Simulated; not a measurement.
# ThSiO4 (I4_1/amd):O_i (4-fold void), thermodynamic levels from a 48-atom cell, part 2 of 2

Charge states of O_i (4-fold void) in ThSiO4 (I4_1/amd), set against the band edges. Model: a cell of 48 host atoms with 1 O put in.

Place-levels on PBEsol runs: charge-transition levels and formation energies with image-charge correction and potential alignment at the atomic sites.

So far: Starting point; The runs of each charge state; place-levels, PBEsol.

## 4. Effect of the sampling

The relaxations' own energies give the levels at their sampling, for comparison.

Contents of levels.relax_mesh.yaml:

```yaml
host:
  run: host.relax.run
  levels_from: { run: edges.relax.run }
states: [qm2.relax.run, qm2_M2.relax.run, qm1_M1.relax.run, q0.relax.run, q0_M2.relax.run, qp1_M1.relax.run]
chemical_potentials:
  O:
    energy: -558.282649
    dataset: "<sha256 of the dataset>"
```

Run with:

```console
> dft place-levels levels.relax_mesh.yaml -- --threads 4 --pin off --max-ram 7536MiB
```

Output:

```text
(+1/0) 0.014 eV above the valence edge, 4.967 eV under the conduction edge
(0/-1) 2.129 eV above the valence edge, 2.852 eV under the conduction edge
(-1/-2) 2.410 eV above the valence edge, 2.571 eV under the conduction edge
formation energy of charge +1: +1.474 eV with the Fermi level at the valence edge
formation energy of charge 0: +1.488 eV with the Fermi level at the valence edge
formation energy of charge -1: +3.617 eV with the Fermi level at the valence edge
formation energy of charge -2: +6.027 eV with the Fermi level at the valence edge
  edges by pbesol of host.levels_from (edges.relax.run), its mesh sampled to repeats of 35.67 Å (the valence edge +0.127 eV and the conduction edge -0.109 eV from those of the host's own run), gap 4.981 eV; the host is sampled to repeats of 9.52 Å
[... the lines on each state left out ...]
```

It took 0.15 s on 4 threads of Arm Neoverse V2, shared host.

Levels between neighbouring charges, in eV above the valence top:

|  | gap (eV) | (+1/0) | (0/−1) | (−1/−2) |
| --- | --- | --- | --- | --- |
| one point at (¼, ¼, ¼) | 4.98 | 0.01 | 2.13 | 2.41 |
| a 2×2×2 shifted mesh | 4.98 | 0.02 | 2.13 | 2.41 |

Going from one point at (¼, ¼, ¼) to a 2×2×2 shifted mesh moves the levels that carry no band-filling term by up to 0.00 eV and formation energies against the elements by up to 0.02 eV.

## 5. Another choice

The levels are placed again with one choice changed, to see how much they rest on it.

levels.try0.yaml is levels.point.yaml with these lines changed:

```diff
-epsilon: [3.7, 3.7, 3.93]
-static_epsilon: [13.47, 13.47, 11.97]
+epsilon: 1.0001
+static_epsilon: 1.0001
```

Run with:

```console
> dft place-levels levels.try0.yaml -- --threads 4 --pin off --max-ram 7536MiB
```

Output:

```text
(+1/0) 0.157 eV beneath the valence edge (-1.418 eV without the band-filling correction), in the valence band
(0/-1) 3.564 eV above the valence edge, 1.416 eV under the conduction edge
(-1/-2) 5.937 eV above the valence edge (+6.705 eV without the band-filling correction), in the conduction band
formation energy of charge +1: +1.631 eV with the Fermi level at the valence edge
formation energy of charge 0: +1.474 eV with the Fermi level at the valence edge
formation energy of charge -1: +5.038 eV with the Fermi level at the valence edge
formation energy of charge -2: +10.975 eV with the Fermi level at the valence edge
vertical -2 to 0: no energy, since no alignment is typed
vertical -2 to 0: no energy, since no alignment is typed
vertical -1 to 0: no energy, since no alignment is typed
vertical +1 to 0: no energy, since no alignment is typed
[...]
[... the lines on each state left out ...]
```

The job ended after 0.46 s (4 threads of Arm Neoverse V2, shared host).

The change: no screening of the image charge.

Levels in eV above the valence top; the changed ones are not the defect's:

|  | gap (eV) | (+1/0) | (0/−1) | (−1/−2) |
| --- | --- | --- | --- | --- |
| changed | 4.98 | -0.16 | 3.56 | 5.94 |
| as set up | 4.98 | 0.02 | 2.13 | 2.41 |

The largest shift is 3.53 eV, band-filling terms included.

## 6. Another choice

The levels are placed again with one choice changed, to see how much they rest on it.

levels.try1.yaml is levels.point.yaml with these lines changed:

```diff
-static_epsilon: [13.47, 13.47, 11.97]
+static_epsilon: [3.7, 3.7, 3.93]
```

Run with:

```console
> dft place-levels levels.try1.yaml -- --threads 4 --pin off --max-ram 7536MiB
```

Output:

```text
[...]
(0/-1) 2.423 eV above the valence edge, 2.558 eV under the conduction edge
(-1/-2) 3.287 eV above the valence edge, 1.694 eV under the conduction edge
formation energy of charge +1: +1.631 eV with the Fermi level at the valence edge
formation energy of charge 0: +1.474 eV with the Fermi level at the valence edge
formation energy of charge -1: +3.897 eV with the Fermi level at the valence edge
formation energy of charge -2: +7.183 eV with the Fermi level at the valence edge
vertical -2 to 0: no energy, since no alignment is typed
vertical -2 to 0: no energy, since no alignment is typed
vertical -1 to 0: no energy, since no alignment is typed
vertical +1 to 0: no energy, since no alignment is typed
[...]
[... the lines on each state left out ...]
```

The job ended after 0.47 s (4 threads of Arm Neoverse V2, shared host).

The change: the electronic dielectric constant for relaxed ions.

Levels in eV above the valence top; the changed ones are not the defect's:

|  | gap (eV) | (+1/0) | (0/−1) | (−1/−2) |
| --- | --- | --- | --- | --- |
| changed | 4.98 | -0.16 | 2.42 | 3.29 |
| as set up | 4.98 | 0.02 | 2.13 | 2.41 |

The largest shift is 0.87 eV, band-filling terms included.

## 7. What came out

| Property | Result |
| --- | --- |
| gap of the host | 4.98 eV (PBEsol) |
| level (plus 1/0) | 0.02 eV above the valence top |
| level (0/minus 1) | 2.13 eV above the valence top |
| level (minus 1/minus 2) | 2.41 eV above the valence top |
| lowest of the charges placed, just above the valence top (0.02 eV) | 0 |
| lowest of the charges placed, just below the conduction bottom (0.02 eV) | −2 |
| lowest formation energy at mid-gap of the charges run, elemental references | 1.04 eV |

In words: Of the charges placed (−2, −1, 0 and +1), the lowest changes at 2.13 eV (0/−1) and 2.41 eV (−1/−2) above the valence top, in a gap of 4.98 eV. (+1/0) lies 0.02 eV from a band edge, less than the doubt on such levels. Charges below −2 were not placed, so these runs say nothing of levels that involve them. States placed: +1 at 1 μB; 0 at 0 μB and 2 μB; −1 at 1 μB; −2 at 0 μB and 2 μB. Other spin states or structures, where not listed, weren't placed. At charge −2, −1, 0 and +1 the atom put in ends up to 1.1 Å from its starting place, so the name tells the start alone and the levels can join different sites. Going from one point at (¼, ¼, ¼) to a 2×2×2 shifted mesh moves the levels that carry no band-filling term by up to 0.00 eV and formation energies against the elements by up to 0.02 eV. The program doubts the alignment of potentials for at least one state, a sign that the cell is small. What this leaves open: PBEsol makes the gap too small and tends to spread out bound carriers; where a gas molecule sets a chemical potential or the host's formation energy, its binding is uncorrected; spin–orbit coupling, which can matter with heavy atoms, is left out.

[Logs are printed without paths, hosts, clocks, repeated set-up lines and the standing remarks that a program may print on its own settings, such as how far it seeks lower states.]

[Hosts, paths, dates, database ids (printed as entryN), source tags and the programs' standing remarks are cut or masked in the printed files.]

[Where a table of states has a column of steps, it counts the stored structures, which are thinned; the runs took as many ionic steps or more.]

[A defect's name tells the site on which it was built; relaxed atoms can leave that site.]

[For some hosts the program warned that the k-mesh of the response run may be too coarse for force constants and the static dielectric constant; such warnings are not shown here.]
